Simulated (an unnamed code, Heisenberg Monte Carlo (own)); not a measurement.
# Two sublattices by hand: the ordering temperature of LaCo5

LaCo5 holds two kinds of magnetic site. Work out the mean-field ordering temperature by hand from the computed couplings, and check the program's value.

Method: PBEsol; plane-wave spin-polarised DFT, collinear, default PAW files, exchange couplings from one run's states, in the unnamed code.

In doubt: couplings from runs with rigid moments are approximate, which bears on exchange couplings and what follows from them.

## Step 1: Set-up

It takes space group P6/mmm (No. 191, hexagonal). The conventional cell has a = 5.109 Å, b = 5.109 Å, c = 3.970 Å, α = 90.00°, β = 90.00°, γ = 120.00°. Nearest to La lie 18 Co at 2.95 to 3.24 Å. Nearest to Co lie 9 Co at 2.47 to 2.95 Å and 3 La at 2.95 Å. Nearest to Co lie 8 Co at 2.47 to 2.55 Å and 4 La at 3.24 Å. Farther neighbours are not listed.

## Step 2: Given

input.yaml

```yaml
crystal:
  lattice:
    - [5.109, 0.0, 0.0]
    - [-2.5545, 4.4245237879, 0.0]
    - [0.0, 0.0, 3.97]
  atoms:
    - { symbol: La, position: [0.0, 0.0, 0.0] }
    - { symbol: Co, position: [0.3333333333, 0.6666666667, 0.0], spin: 1.6 }
    - { symbol: Co, position: [0.6666666667, 0.3333333333, 0.0], spin: 1.6 }
    - { symbol: Co, position: [0.5, 0.0, 0.5], spin: 1.5 }
    - { symbol: Co, position: [0.5, 0.5, 0.5], spin: 1.5 }
    - { symbol: Co, position: [0.0, 0.5, 0.5], spin: 1.5 }
magnetization:
  spin_polarized: true
kpoints:
  mp_grid: { grid: [8, 8, 8] }
  band_path:
    path:
      - [0.0, 0.0, 0.0]
      - [0.5, 0.0, 0.0]
      - [0.3333333333, 0.3333333333, 0.0]
      - [0.0, 0.0, 0.0]
      - [0.0, 0.0, 0.5]
      - [0.5, 0.0, 0.5]
      - [0.3333333333, 0.3333333333, 0.5]
    npoints: 11
hamiltonian:
  xc: pbesol
scf:
  occupations: { method: fermi_dirac, width: 0.15 }
  lower_state_search: "off"
output:
  write_bands: true
  eigenstates:
    nscf_kmesh: { grid: [10, 10, 10] }
    top_band: c96
    exchange_couplings: { magnetic: [{ species: Co }], moments: rigid }
checkpoint:
  read: ground.run
```

The run is started by

```
dft run input.yaml --threads 4 --pin off --max-ram 8192MiB --backend cpu --events-out ev --progress --plain --runs-dir out
```

Numbers of over 12 decimals in the logs are rounded to 6 here.

Log:

```text
[...]
k-point 0 ↑: bands = [... 44 lower, 13.9417, 14.2113, 14.2113, 14.9251, 15.0483, 15.0483, 15.6396, 16.4261, ... 14 higher]
  k-point 1 ↑: bands = [... 44 lower, 13.9309, 14.2278, 14.2278, 14.8718, 14.8718, 14.9252, 15.6675, 16.1744, ... 14 higher]
  k-point 2 ↑: bands = [... 44 lower, 14.0411, 14.3207, 14.3207, 14.4256, 14.4256, 14.8253, 14.9253, 15.7614, ... 14 higher]
  k-point 49 ↓: bands = [... 44 lower, 15.4177, 15.4977, 15.6692, 15.6889, 15.8951, 16.1137, 16.3173, 16.7503, ... 14 higher]
[key lines of the parts left out:]
SCF converged after 2 iterations
Magnetization: 6.9926 μB (51.4963 up, 44.5037 down)
Free energy (F): -31626.266811 eV
Fermi energy:    15.450148 eV
```

Run time: 2.4 min. Hardware: 4 threads of Arm Neoverse V1, shared host; peak memory 1.4 GiB; 9.4 min of CPU time.

This run about the ferromagnetic state, at rigid moments, gave the couplings below, with E = −Σ J_ij e_i·e_j over ordered pairs of unit vectors. The magnetic atoms fall into two kinds: Co(A) (Co2 and Co3) and Co(B) (Co4, Co5 and Co6). For one atom of each kind the table lists the shells whose term z × |J| reaches 10 % of the larger total from either end (a cut chosen so that the result stays within 4 % of the full sum); s is +1 for parallel and −1 for opposed moments in this state.

| from | to | distance (Å) | z | s | J (meV) | z s J (meV) |
| --- | --- | --- | --- | --- | --- | --- |
| Co(A) | Co(A) | 2.95 | 3 | +1 | 5.84 | 17.5 |
| Co(A) | Co(B) | 2.47 | 6 | +1 | 16.5 | 99 |
| Co(A) | Co(B) | 4.38 | 12 | +1 | 1.56 | 18.7 |
| Co(B) | Co(A) | 2.47 | 4 | +1 | 16.5 | 66 |
| Co(B) | Co(A) | 4.38 | 8 | +1 | 1.56 | 12.5 |
| Co(B) | Co(B) | 2.55 | 4 | +1 | 12.3 | 49.2 |

## Step 3: The molecular fields

Let m_A and m_B be the thermal means along each atom's own direction. Each pair counts twice, so an atom of kind a feels h_a = 2 Σ_b M_ab m_b, with M_ab the sum of z s J from a to the atoms of kind b. For classical unit spins m_a ≈ h_a/(3 k_BT) near the transition, so order sets in where k_BT = (2/3) λ, with λ the largest eigenvalue of M.

| M (meV) | to Co(A) | to Co(B) |
| --- | --- | --- |
| from Co(A) | 17.52 | 117.7 |
| from Co(B) | 78.48 | 49.2 |

λ = (M_AA + M_BB)/2 + √[((M_AA − M_BB)/2)² + M_AB M_BA] = 33.36 + √[(-15.84)² + 9239] = 131 meV, so T = 2 × 130.8 / (3 × 0.08617) = 1012 K. The program, with all shells, gives 1047 K.

## Step 4: Outcome

* largest eigenvalue of M: 131 meV
* mean-field temperature by hand: 1012 K
* mean-field temperature of the program: 1047 K

What this shows: The 2 × 2 matrix gives a mean-field temperature of 1012 K, 3.4 % from the program's value. The eigenvector has m_B/m_A = 0.96: just below the transition both kinds order alike. With fluctuations the other estimates are 750 K by Tyablikov, 770 K by Monte Carlo (own code), smoothed heat-capacity peak and 846 K by its susceptibility peak.

What this leaves open: On simple test lattices, Monte Carlo cells of this size put the heat-capacity peak about 5 % under the transition. This exercise is set only for crystals whose listed pairs give the program's mean-field value within 4 %, so that agreement is no test of the method. Temperatures are for classical spins of fixed length. Couplings at rigid moments can miss size and sign. Moments collapsed or turned in other starts, so a Heisenberg model is a rough guide here. The cell is a database entry; whether it is the phase that this substance takes at low temperature was not checked, so the results belong to this structure alone. The program's own search for lower states was off in the run that this rests on.

[Logs and program files are shortened in this print: banners, set-up blocks, solver, clock and traceback lines can be left out without a mark of their own.]

[Logs are printed without paths, hosts, clocks, repeated set-up lines and the standing remarks that a program may print on its own settings, such as how far it seeks lower states.]

[Hosts, paths, dates, database ids (printed as entryN), source tags and the programs' standing remarks are cut or masked in the printed files.]

[Where a cell is said to come from a database of computed structures, the database is the Materials Project.]
